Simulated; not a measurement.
**Si_C in SiC (F-43m), charge +1**

How does the lattice of SiC (F-43m) respond to Si_C at charge +1, and which states lie at the filling edge? The model is a cell of 54 host atoms with 1 C taken out and 1 Si put in.

Program: an electronic-structure code. Level of theory: plane-wave PAW DFT, r2SCAN; relaxation and single points of a defect supercell at fixed charge in a uniform background. Results are calculated unless marked as measured.

## (1) Set-up

The cell holds 54 atoms: 28 Si and 26 C. Cell: a = 9.242 Å, b = 9.242 Å, c = 9.242 Å, α = 60.0°, β = 60.0°, γ = 60.0°. It derives from SiC (space group F-43m). Nearest the centre at fractional (0.417, 0.417, 0.417): Si28 at 0.00 Å, Si29 at 1.89 Å, Si45 at 1.89 Å, Si33 at 1.89 Å, Si27 at 1.89 Å, C46 at 3.08 Å, C34 at 3.08 Å, C30 at 3.08 Å. The cell carries charge +1.

Screening for the image-charge correction: ε∞ = 7.01, ε0 = 10.34, computed on the host (DFPT, PBEsol, on the LDA cell), and a cell off the functional's own equilibrium shifts the ionic part.

The cell's shortest repeat is 9.2 Å.

The run is spin-polarised, with the moment locked to 1 μB.

## (2) Relaxation, r2SCAN

Each atom starts 0.05 Å or so off its site in a random direction: a symmetric start keeps its symmetry, and would miss off-centre moves and Jahn–Teller distortions. Forces are taken on a 2×2×2 shifted mesh. The cell holds 1 electron fewer than the neutral one, with a uniform background that keeps it neutral on the whole. The electron count is odd, so at least one spin is unpaired; this run locks the moment at 1 μB.

Input file qp1_M1.relax/input.yaml:

```yaml
crystal:
  lattice:
    - [0.0, 6.53484224, 6.53484224]
    - [6.53484224, 0.0, 6.53484224]
    - [6.53484224, 6.53484224, 0.0]
  atoms:
    - { symbol: Si, position: [0.0, 0.0, 0.0] }
    - { symbol: C, position: [0.08333333, 0.08333333, 0.08333333] }
    - { symbol: Si, position: [0.0, 0.0, 0.33333333] }
    - { symbol: C, position: [0.08333333, 0.08333333, 0.41666667] }
    - { symbol: Si, position: [0.0, 0.0, 0.66666667] }
    - { symbol: C, position: [0.08333333, 0.08333333, 0.75] }
    - { symbol: Si, position: [0.0, 0.33333333, 0.0] }
    - { symbol: C, position: [0.08333333, 0.41666667, 0.08333333] }
    - { symbol: Si, position: [0.0, 0.33333333, 0.33333333] }
    - { symbol: C, position: [0.08333333, 0.41666667, 0.41666667] }
    - { symbol: Si, position: [0.0, 0.33333333, 0.66666667] }
    - { symbol: C, position: [0.08333333, 0.41666667, 0.75] }
    - { symbol: Si, position: [0.0, 0.66666667, 0.0] }
    - { symbol: C, position: [0.08333333, 0.75, 0.08333333] }
    - { symbol: Si, position: [0.0, 0.66666667, 0.33333333] }
    - { symbol: C, position: [0.08333333, 0.75, 0.41666667] }
    - { symbol: Si, position: [0.0, 0.66666667, 0.66666667] }
    - { symbol: C, position: [0.08333333, 0.75, 0.75] }
    - { symbol: Si, position: [0.33333333, 0.0, 0.0] }
    - { symbol: C, position: [0.41666667, 0.08333333, 0.08333333] }
    - { symbol: Si, position: [0.33333333, 0.0, 0.33333333] }
    - { symbol: C, position: [0.41666667, 0.08333333, 0.41666667] }
    - { symbol: Si, position: [0.33333333, 0.0, 0.66666667] }
    - { symbol: C, position: [0.41666667, 0.08333333, 0.75] }
    - { symbol: Si, position: [0.33333333, 0.33333333, 0.0] }
    - { symbol: C, position: [0.41666667, 0.41666667, 0.08333333] }
    - { symbol: Si, position: [0.33333333, 0.33333333, 0.33333333] }
    - { symbol: Si, position: [0.41666667, 0.41666667, 0.41666667] }
    - { symbol: Si, position: [0.33333333, 0.33333333, 0.66666667] }
    - { symbol: C, position: [0.41666667, 0.41666667, 0.75] }
    - { symbol: Si, position: [0.33333333, 0.66666667, 0.0] }
    - { symbol: C, position: [0.41666667, 0.75, 0.08333333] }
    - { symbol: Si, position: [0.33333333, 0.66666667, 0.33333333] }
    - { symbol: C, position: [0.41666667, 0.75, 0.41666667] }
    - { symbol: Si, position: [0.33333333, 0.66666667, 0.66666667] }
    - { symbol: C, position: [0.41666667, 0.75, 0.75] }
    - { symbol: Si, position: [0.66666667, 0.0, 0.0] }
    - { symbol: C, position: [0.75, 0.08333333, 0.08333333] }
    - { symbol: Si, position: [0.66666667, 0.0, 0.33333333] }
    - { symbol: C, position: [0.75, 0.08333333, 0.41666667] }
    - { symbol: Si, position: [0.66666667, 0.0, 0.66666667] }
    - { symbol: C, position: [0.75, 0.08333333, 0.75] }
    - { symbol: Si, position: [0.66666667, 0.33333333, 0.0] }
    - { symbol: C, position: [0.75, 0.41666667, 0.08333333] }
    - { symbol: Si, position: [0.66666667, 0.33333333, 0.33333333] }
    - { symbol: C, position: [0.75, 0.41666667, 0.41666667] }
    - { symbol: Si, position: [0.66666667, 0.33333333, 0.66666667] }
    - { symbol: C, position: [0.75, 0.41666667, 0.75] }
    - { symbol: Si, position: [0.66666667, 0.66666667, 0.0] }
    - { symbol: C, position: [0.75, 0.75, 0.08333333] }
    - { symbol: Si, position: [0.66666667, 0.66666667, 0.33333333] }
    - { symbol: C, position: [0.75, 0.75, 0.41666667] }
    - { symbol: Si, position: [0.66666667, 0.66666667, 0.66666667] }
    - { symbol: C, position: [0.75, 0.75, 0.75] }
  host:
    repeats: [3, 3, 3]
    atoms:
      - { symbol: Si, position: [0.0, 0.0, 0.0] }
      - { symbol: C, position: [0.25, 0.25, 0.25] }
total_charge: 1
basis:
  ecutwfc: 500
  xc_grid: 2
hamiltonian:
  xc: r2scan
kpoints:
  mp_grid: { grid: [2, 2, 2], shift: [0.5, 0.5, 0.5] }
magnetization:
  spin_polarized: true
  initial_magnetization: 1
  spin_locking: { lock_magnetization: hard }
scf:
  occupations: { method: fixed }
  max_iter: 100
output:
  forces: true
  charged_corrections:
    epsilon: 7.01
    static_epsilon: 10.34
    defect_position: [0.416667, 0.416667, 0.416667]
relax:
  f_tol: 0.02
  max_steps: 80
  random_displacement: { amplitude: 0.05, seed: 5666 }
checkpoint:
  write: "../qp1_M1.relax.run"
  compress: false
  write_wavefunctions: true
  write_every: 100000
```

On the command line:

```
$ dft run input.yaml --threads 4 --pin off --max-ram 7536MiB --backend cpu --events-out ev --progress --plain --runs-dir out
```

Numbers of over 12 decimals in the logs are rounded to 6 here.

Log:

```text
[... repeated set-up lines and file paths are left out, and long positions are rounded to six places ...]
Warning: This run holds its total moment fixed (magnetization.spin_locking.lock_magnetization: hard) and mixes its density by anderson or broyden (scf.mixing.algorithm, typed or taken by auto). [...]
Engine: dft, aarch64-unknown-linux-gnu
Pseudopotentials: kind: paw
Pseudopotential: Si, paw, valence charge 4, recommended cutoff 500 eV (meta_gga), Si.paw
Pseudopotential: C, paw, valence charge 4, recommended cutoff 500 eV (meta_gga), C.paw
Functional definition: r2SCAN
  parameter k0 = 0.174
  parameter k1 = 0.065
  parameter a1 = 4.9479
  exchange = r2scan_x(k0 = k0, k1 = k1, a1 = a1)
  correlation = r2scan_c
Crystal: 54 atoms, lattice volume = 558.130 Å³
Basis set: ecut = 500 eV, 14163 PW (Γ), exchange–correlation on 144×144×144 points (8 copies of the dense FFT grid, shifted against one another)
Bands: 162, of which v1, the nominal top of the filled ones, is band 108 counted from 1 (107 counted from 0)
Symmetry: 1 space group operations
k-points: 4 of 8 (time reversal used)
Non-local potential: Si, projectors of the file, l = 0: 2, l = 1: 2, l = 2: 2
Non-local potential: C, projectors of the file, l = 0: 2, l = 1: 2, l = 2: 1
PAW form: soft (Blöchl's): semilocal exchange-correlation on the pseudo side does not see the compensation charge
PAW frozen core: Si, regenerated for the run's functional (the file was generated under x = pbe(κ = 0.804, μ = 0.219515), c = pbe(β = 0.066725))
PAW frozen core: C, regenerated for the run's functional (the file was generated under x = pbe(κ = 0.804, μ = 0.219515), c = pbe(β = 0.066725))
PAW one-centre angular grid: Si, 302 points (default); XC on 160 Gauss nodes
PAW one-centre angular grid: C, 302 points (default); XC on 239 of its mesh's 2573 points in the sphere
Initial density: superposition of atomic densities (chi_scale 0.1, normalization cell)
Starting moments: Σ|m| = 1 μB on 54 of 54 sites
Initial wavefunctions: pseudopotential atomic-orbital guess
Functional: x = r2scan, c = r2scan; τ floored in thin density (d = 2e-4 eV/Å³)
SCF iter   1: F=—  HF=-24486.569542 eV  |F-HF|=—  |Δ(HF+E_count)|=         —  Δρ=7.32e-2 (↑7.32e-2 ↓7.18e-2)  dr2=1.44e2  dr2_τ=3.83e0  dr2_m=1.84e-2  M=1.000 μB ∫|m|=1.001 μB  β_m=1.20  ethr=3.10e-3  ⟨swp⟩=5.0  Hψ=4526  notcnv=0  defer=416
preconditioner: auto → Resta (q_TF=auto, 2.327 Å⁻¹)  ε∞=3.9  [insulator: Δε(μ)=0.068 eV  Ē_g=13.495 eV  n_scr=112 (ndim 8)  ℏωp=23.0 eV  f_vac=0.000  ε∞_Penn≈3.9]
spin=Collinear: Resta preconditioning applied to the charge; magnetization (m = ρ↑ − ρ↓) channel mixes plain (no charge-response kernel on spin).
SCF iter   2: F=—  HF=-24460.005318 eV  |F-HF|=—  |Δ(HF+E_count)|=    2.66e1  Δρ=4.25e-2 (↑4.25e-2 ↓4.21e-2)  dr2=4.77e1  dr2_τ=3.27e-1  dr2_m=2.13e-3  M=1.000 μB ∫|m|=1.129 μB  β_m=1.20  ethr=3.10e-3  ⟨swp⟩=3.0  Hψ=2263  notcnv=0  defer=420  κ⁻¹=1.0e0(r=1)
SCF iter   3: F=—  HF=-24451.133945 eV  |F-HF|=—  |Δ(HF+E_count)|=    8.87e0  Δρ=1.61e-2 (↑1.61e-2 ↓1.61e-2)  dr2=4.49e0  dr2_τ=1.67e-2  dr2_m=1.18e-3  M=1.000 μB ∫|m|=1.210 μB  β_m=1.20  ethr=3.10e-3  ⟨swp⟩=3.0  Hψ=1811  notcnv=0  defer=418  κ⁻¹=7.5e-2(r=2)
SCF iter   4: F=—  HF=-24451.445818 eV  |F-HF|=—  |Δ(HF+E_count)|=   3.12e-1  Δρ=1.04e-2 (↑1.04e-2 ↓1.04e-2)  dr2=1.47e0  dr2_τ=7.71e-3  dr2_m=1.29e-4  M=1.000 μB ∫|m|=1.175 μB  β_m=1.20  ethr=2.09e-3  ⟨swp⟩=3.0  Hψ=2075  notcnv=0  defer=412  κ⁻¹=4.3e-3(r=3)
SCF iter   5: F=—  HF=-24451.663231 eV  |F-HF|=—  |Δ(HF+E_count)|=   2.17e-1  Δρ=1.74e-3 (↑1.57e-3 ↓1.74e-3)  dr2=6.90e-2  dr2_τ=5.03e-4  dr2_m=3.28e-4  M=1.000 μB ∫|m|=1.135 μB  β_m=1.20  ethr=6.82e-4  ⟨swp⟩=3.2  Hψ=1695  notcnv=0  defer=419  κ⁻¹=1.6e-4(r=4)
SCF iter   6: F=—  HF=-24451.664847 eV  |F-HF|=—  |Δ(HF+E_count)|=   1.62e-3  Δρ=7.72e-4 (↑7.72e-4 ↓6.94e-4)  dr2=1.07e-2  dr2_τ=1.37e-4  dr2_m=2.33e-4  M=1.000 μB ∫|m|=1.153 μB  β_m=1.20  ethr=3.21e-5  ⟨swp⟩=3.4  Hψ=1580  notcnv=0  defer=420  κ⁻¹=6.0e-5(r=5)
SCF iter   7: F=—  HF=-24451.666709 eV  |F-HF|=—  |Δ(HF+E_count)|=   1.86e-3  Δρ=4.16e-4 (↑4.02e-4 ↓4.16e-4)  dr2=2.46e-3  dr2_τ=1.83e-5  dr2_m=3.10e-5  M=1.000 μB ∫|m|=1.153 μB  β_m=1.20  ethr=4.97e-6  ⟨swp⟩=2.6  Hψ=1675  notcnv=0  defer=420  κ⁻¹=1.5e-5(r=6)
SCF iter   8: F=—  HF=-24451.666822 eV  |F-HF|=—  |Δ(HF+E_count)|=   1.13e-4  Δρ=2.31e-4 (↑2.27e-4 ↓2.31e-4)  dr2=6.08e-4  dr2_τ=6.55e-6  dr2_m=6.97e-6  M=1.000 μB ∫|m|=1.149 μB  β_m=1.20  ethr=1.14e-6  ⟨swp⟩=2.2  Hψ=2049  notcnv=0  defer=420  κ⁻¹=4.7e-6(r=7)
SCF iter   9: F=—  HF=-24451.667077 eV  |F-HF|=—  |Δ(HF+E_count)|=   2.55e-4  Δρ=8.05e-5 (↑7.44e-5 ↓8.05e-5)  dr2=9.80e-5  dr2_τ=8.87e-7  dr2_m=1.52e-6  M=1.000 μB ∫|m|=1.150 μB  β_m=1.20  ethr=2.83e-7  ⟨swp⟩=2.0  Hψ=1551  notcnv=0  defer=420  κ⁻¹=6.1e-7(r=8)
SCF iter  10: F=—  HF=-24451.667114 eV  |F-HF|=—  |Δ(HF+E_count)|=   3.65e-5  Δρ=3.16e-5 (↑3.16e-5 ↓3.12e-5)  dr2=1.62e-5  dr2_τ=1.42e-7  dr2_m=8.13e-7  M=1.000 μB ∫|m|=1.151 μB  β_m=1.20  ethr=4.56e-8  ⟨swp⟩=2.0  Hψ=1710  notcnv=0  defer=420  κ⁻¹=4.4e-7(r=8)
SCF iter  11: F=—  HF=-24451.667118 eV  |F-HF|=—  |Δ(HF+E_count)|=   4.20e-6  Δρ=1.20e-5 (↑1.07e-5 ↓1.20e-5)  dr2=2.25e-6  dr2_τ=2.19e-8  dr2_m=1.17e-7  M=1.000 μB ∫|m|=1.150 μB  β_m=1.20  ethr=4.65e-9  ⟨swp⟩=3.5  Hψ=3138  notcnv=0  κ⁻¹=1.1e-6(r=8)
SCF iter  12: F=-24451.667117 eV  HF=-24451.667118 eV  |F-HF|=3.21e-7  |Δ(HF+E_count)|=   3.05e-7  Δρ=6.15e-6 (↑6.15e-6 ↓6.08e-6)  dr2=7.23e-7  dr2_τ=3.76e-9  dr2_m=4.12e-9  M=1.000 μB ∫|m|=1.150 μB  ethr=1.05e-9  ⟨swp⟩=3.0  Hψ=2917  notcnv=0
SCF 1 converged in 12 iterations: F = -24451.667117 eV  dr2 = 7.23e-7
  greatest PAW one-centre occupation: 0.803 electrons in one spin orbital (limit 2), on the Si atom at site 27 (counted from 0), in its partial waves of l = 0
relax step   1: F+E_penalty+E_count = -24451.66711740 eV  Δ(F+E_penalty+E_count) = +0.000e0 eV  max|allowed force component| = 8.661e0 eV/Å  Δτ_max = 0.0000 Å  (12 SCF iters, dr2 threshold 1.00e-5 eV, accepted)
[... the SCF cycles and remarks between the steps are left out from here to the last step ...]
relax step   2: F+E_penalty+E_count = -24457.62901289 eV  Δ(F+E_penalty+E_count) = -5.962e0 eV  max|allowed force component| = 2.452e0 eV/Å  Δτ_max = 0.1976 Å  (8 SCF iters, dr2 threshold 1.00e-4 eV, accepted)
relax step   3: F+E_penalty+E_count = -24458.63785736 eV  Δ(F+E_penalty+E_count) = -1.009e0 eV  max|allowed force component| = 4.434e-1 eV/Å  Δτ_max = 0.1109 Å  (11 SCF iters, dr2 threshold 1.00e-4 eV, accepted)
relax step   4: F+E_penalty+E_count = -24458.43009086 eV  Δ(F+E_penalty+E_count) = +2.078e-1 eV  max|allowed force component| = 2.037e0 eV/Å  Δτ_max = 0.0909 Å  (8 SCF iters, dr2 threshold 1.23e-5 eV, rejected (line search))
relax step   5: F+E_penalty+E_count = -24458.65090745 eV  Δ(F+E_penalty+E_count) = -1.305e-2 eV  max|allowed force component| = 3.751e-2 eV/Å  Δτ_max = 0.0164 Å  (13 SCF iters, accepted)
SCF iter   1: F=—  HF=-24458.651296 eV  |F-HF|=—  |Δ(HF+E_count)|=         —  Δρ=6.13e-5 (↑5.83e-5 ↓6.13e-5)  dr2=8.06e-5  dr2_τ=1.18e-5  dr2_m=4.52e-7  M=1.000 μB ∫|m|=1.106 μB  β_m=1.20  ethr=3.63e-7  ⟨swp⟩=4.0  Hψ=2550  notcnv=0  defer=420
SCF iter   2: F=—  HF=-24458.651055 eV  |F-HF|=—  |Δ(HF+E_count)|=   2.42e-4  Δρ=4.25e-5 (↑4.16e-5 ↓4.25e-5)  dr2=3.80e-5  dr2_τ=6.16e-8  dr2_m=2.21e-8  M=1.000 μB ∫|m|=1.106 μB  β_m=1.20  ethr=3.75e-8  ⟨swp⟩=1.0  Hψ=1360  notcnv=0  defer=384  κ⁻¹=1.0e0(r=1)
SCF iter   3: F=—  HF=-24458.651048 eV  |F-HF|=—  |Δ(HF+E_count)|=   6.61e-6  Δρ=1.97e-5 (↑1.97e-5 ↓1.94e-5)  dr2=7.63e-6  dr2_τ=1.78e-8  dr2_m=5.21e-9  M=1.000 μB ∫|m|=1.106 μB  β_m=1.20  ethr=1.77e-8  ⟨swp⟩=2.5  Hψ=1611  notcnv=0  defer=384  κ⁻¹=2.1e-1(r=2)
SCF iter   4: F=—  HF=-24458.651047 eV  |F-HF|=—  |Δ(HF+E_count)|=   6.39e-7  Δρ=7.12e-6 (↑7.12e-6 ↓7.11e-6)  dr2=1.35e-6  dr2_τ=3.34e-9  dr2_m=4.01e-9  M=1.000 μB ∫|m|=1.106 μB  β_m=1.20  ethr=3.55e-9  ⟨swp⟩=2.9  Hψ=1713  notcnv=0  defer=384  κ⁻¹=7.3e-3(r=3)
SCF iter   5: F=—  HF=-24458.651047 eV  |F-HF|=—  |Δ(HF+E_count)|=   7.37e-8  Δρ=2.80e-6 (↑2.52e-6 ↓2.80e-6)  dr2=1.35e-7  dr2_τ=6.68e-10  dr2_m=4.20e-9  M=1.000 μB ∫|m|=1.106 μB  β_m=1.20  ethr=6.27e-10  ⟨swp⟩=2.0  Hψ=1629  notcnv=0  defer=384  κ⁻¹=6.1e-4(r=4)
SCF iter   6: F=—  HF=-24458.651047 eV  |F-HF|=—  |Δ(HF+E_count)|=   3.16e-8  Δρ=1.47e-6 (↑1.47e-6 ↓1.44e-6)  dr2=4.02e-8  dr2_τ=2.28e-10  dr2_m=2.38e-10  M=1.000 μB ∫|m|=1.106 μB  β_m=1.20  ethr=4.65e-11  ⟨swp⟩=4.0  Hψ=3700  notcnv=0  κ⁻¹=4.2e-4(r=5)
SCF iter   7: F=—  HF=-24458.651047 eV  |F-HF|=—  |Δ(HF+E_count)|=   6.62e-9  Δρ=6.47e-7 (↑6.04e-7 ↓6.47e-7)  dr2=6.77e-9  dr2_τ=4.17e-11  dr2_m=3.31e-10  M=1.000 μB ∫|m|=1.106 μB  β_m=1.20  ethr=1.87e-11  ⟨swp⟩=3.0  Hψ=2840  notcnv=0  κ⁻¹=1.2e-4(r=6)
SCF iter   8: F=-24458.651047 eV  HF=-24458.651048 eV  |F-HF|=6.84e-10  |Δ(HF+E_count)|=   2.63e-9  Δρ=4.20e-7 (↑3.44e-7 ↓4.20e-7)  dr2=3.60e-9  dr2_τ=1.12e-11  dr2_m=4.67e-11  M=1.000 μB ∫|m|=1.106 μB  ethr=3.15e-12  ⟨swp⟩=3.0  Hψ=2840  notcnv=0
SCF 6 converged in 8 iterations: F = -24458.651047 eV  dr2 = 3.60e-9
relax step   6: F+E_penalty+E_count = -24458.65104750 eV  Δ(F+E_penalty+E_count) = -1.401e-4 eV  max|allowed force component| = 6.268e-3 eV/Å  Δτ_max = 0.0017 Å  (8 SCF iters, accepted)
NSCF: frozen V_eff on 4 k-points
the band table was solved once a step of the walk had ended and its energy, with any forces and stress, was formed, with the checks that follow a solve (7411 applications of the Hamiltonian). They found nothing against the state; [...]
iter 1 solved again at ethr=1.68e-12 eV; its pass at ethr=3.10e-3 eV (dr2=3.61e-9 eV) is discarded
SCF iter   1: F=—  HF=-24458.651048 eV  |F-HF|=—  |Δ(HF+E_count)|=         —  Δρ=4.20e-7 (↑3.43e-7 ↓4.20e-7)  dr2=3.60e-9  dr2_τ=1.12e-11  dr2_m=4.70e-11  M=1.000 μB ∫|m|=1.106 μB  β_m=1.20  ethr=1.68e-12  ⟨swp⟩=2.5  Hψ=4473  notcnv=0
SCF iter   2: F=-24458.651048 eV  HF=-24458.651048 eV  |F-HF|=2.55e-10  |Δ(HF+E_count)|=  2.29e-10  Δρ=2.93e-7 (↑2.68e-7 ↓2.93e-7)  dr2=1.93e-9  dr2_τ=5.67e-12  dr2_m=5.11e-12  M=1.000 μB ∫|m|=1.106 μB  ethr=1.67e-12  ⟨swp⟩=2.0  Hψ=1980  notcnv=0
SCF 7 converged in 2 iterations: F = -24458.651048 eV  dr2 = 1.93e-9
NSCF: frozen V_eff on 4 k-points
the band table was solved once a step of the walk had ended and its energy, with any forces and stress, was formed, with the checks that follow a solve (4669 applications of the Hamiltonian). They found nothing against the state; [...]
SCF converged after 2 iterations
Stability not checked: this state was not tested for a lower state beside it, because the mixer in use, unlike msr1, does not test its closes by its own steps (another_mixer; see scf.mixing.algorithm and scf.lower_state_search)
Magnetization: 1.0000 μB (108.0000 up, 107.0000 down)
Absolute magnetization: 1.1083 μB (∫|ρ↑−ρ↓|, with the PAW one-centre terms)
Spin contamination: 0.0027 ħ² per cell (⟨S²⟩ above its minimum at these occupations)
Per-site moments (μB) at R_I (Å): [(-5.3960145323609156e-5, 0.777585), (0.0027143, 0.776209), (0.00652475, 0.770771), [... 51 left out ...]
Free energy (F): -24458.651048 eV
Harris-Foulkes:  -24458.651048 eV  (|F-HF|=2.55e-10)
Internal energy: -24458.651048 eV  (E = F + TS)
E sigma→0 (E₀):  -24458.651048 eV
Fermi energy:    10.167067 (↑ 9.911844, ↓ 10.167067) eV
--- Per-component energies (eV) ---
  E_band       = 716.214978
  E_kinetic    = 3629.358461
  E_local      = -2748.593772  (includes V_loc(G=0)·N_el)
  E_nonlocal   = 1366.893773
  E_hartree    = 873.677756
  E_xc         = -2738.093596
  E_vxc        = -3183.562871  (∫ρ·V_xc dr)
  E_paw        = -17168.060589  (= ΣΔE_a)
  E_vpaw       = -243.877167  (= ΣTr[D̂ρ^β])
  E_aug_tail   = 0.000224  (compensation charges beyond the density's cutoff)
  E_vtau       = 148.640795  (kinetic-family band-sum trace: ∫τ·v_τ [+ j·A + Jᵃ·Aᵃ] dr)
  E_ewald      = -7671.049063
  E_core_change = -2.784241  (= ΣΔE_core)
  E_smearing   = -0.000000  (= −TS)
  E_closure    = 0.000000  (closes the sum)
  E_deformation_potential = 18.322288  (in the stress; not in F)
  Σ components = -24458.651048   (vs F -24458.651048, Δ=0.00e0)
--- Forces (eV/Å), atoms counted from 1 ---
  atom   1  Si     0.00226849     0.00120650     0.00049037
  atom   2  C      0.00036852     0.00124337     0.00050948
  [... 23 atoms left out ...]
  atom  26  C      0.00127693     0.00270305    -0.00155709
  atom  27  Si     0.00290654    -0.00110695    -0.00054945
  atom  28  Si    -0.00026142     0.00634881     0.00567919
  atom  29  Si     0.00058293    -0.00204393     0.00011563
  atom  30  C      0.00040156    -0.00049478    -0.00192888
  [... 1 atom left out ...]
  atom  32  C      0.00068876     0.00093559    -0.00068302
  atom  33  Si     0.00043228    -0.00111603     0.00054078
  atom  34  C      0.00065207     0.00035184    -0.00236999
  [... 10 atoms left out ...]
  atom  45  Si     0.00270501    -0.00477986    -0.00377630
  atom  46  C      0.00034967    -0.00019754     0.00091537
  [... 8 atoms left out ...]
  max |Σ_I F_I| component: 6.10e-3 eV/Å
--- Charged-cell corrections in eV (Makov–Payne, q = +1.000 e, ε = 10.340) ---
  F (periodic)     = -24458.651048  (uncorrected; the corrections below are reported, never added to it)
  E_corr1          = +0.244266  (monopole, q²α_M/2εL)
  F Makov-Payne    = -24458.406782  (F + E_corr1; no measured alignment; for a localised charge, not one spread in a band: unchecked)
  no potential alignment in this run, which stands beside a crystal: run the host's input off dft write-host-input, and read the two finished runs by dft place-levels (neither reads a slab, a wire or a sheet, whose cell leaves a vacuum)
--- Band table (eV; the first three rows and the last of 8) ---
  k-point 0 ↑: bands = ["-6.5987", "-5.5160", "-4.8969", "-4.8867", [... 154 left out ...] "17.9631", "18.2886", "18.3700", "18.4446"]
  k-point 1 ↑: bands = ["-6.2389", "-5.8660", "-5.4903", "-5.2151", [... 154 left out ...] "18.1862", "18.2029", "18.2917", "18.3306"]
  [... further k-points left out ...]
--- Relaxed structure (6 steps of the walk, 5 accepted, 0 SCFs on fresh bases) ---
  F+E_penalty+E_count = -24458.65104750 eV   max|allowed force component| = 6.268e-3 eV/Å
  atoms:
    - { symbol: Si, position: [1.1181297835546997e-5, -0.000886, 0.001009] }
    - { symbol: C, position: [0.083418, 0.082576, 0.084554] }
    [... 23 atoms left out ...]
    - { symbol: C, position: [0.417193, 0.416360, 0.078389] }
    - { symbol: Si, position: [0.322089, 0.321100, 0.322956] }
    - { symbol: Si, position: [0.414887, 0.414989, 0.418305] }
    - { symbol: Si, position: [0.322911, 0.321028, 0.703146] }
    - { symbol: C, position: [0.417476, 0.416473, 0.755968] }
    [... 1 atom left out ...]
    - { symbol: C, position: [0.417977, 0.753049, 0.078845] }
    - { symbol: Si, position: [0.323808, 0.701420, 0.322345] }
    - { symbol: C, position: [0.417743, 0.753645, 0.418492] }
    [... 10 atoms left out ...]
    - { symbol: Si, position: [0.702562, 0.322462, 0.322846] }
    - { symbol: C, position: [0.754250, 0.416904, 0.418659] }
    [... 8 atoms left out ...]
```

Elapsed: 7.1 min, on 4 threads of Arm Neoverse V1, shared host; peak memory 3.3 GiB.

(Continued in part 2 of 2.)

[Logs are printed without paths, hosts, clocks, repeated set-up lines and the standing remarks that a program may print on its own settings, such as how far it seeks lower states.]

[Hosts, paths, dates, database ids (printed as entryN), source tags and the programs' standing remarks are cut or masked in the printed files.]

[A defect's name tells the site on which it was built; relaxed atoms can leave that site.]

[For some hosts the program warned that the k-mesh of the response run may be too coarse for force constants and the static dielectric constant; such warnings are not shown here.]
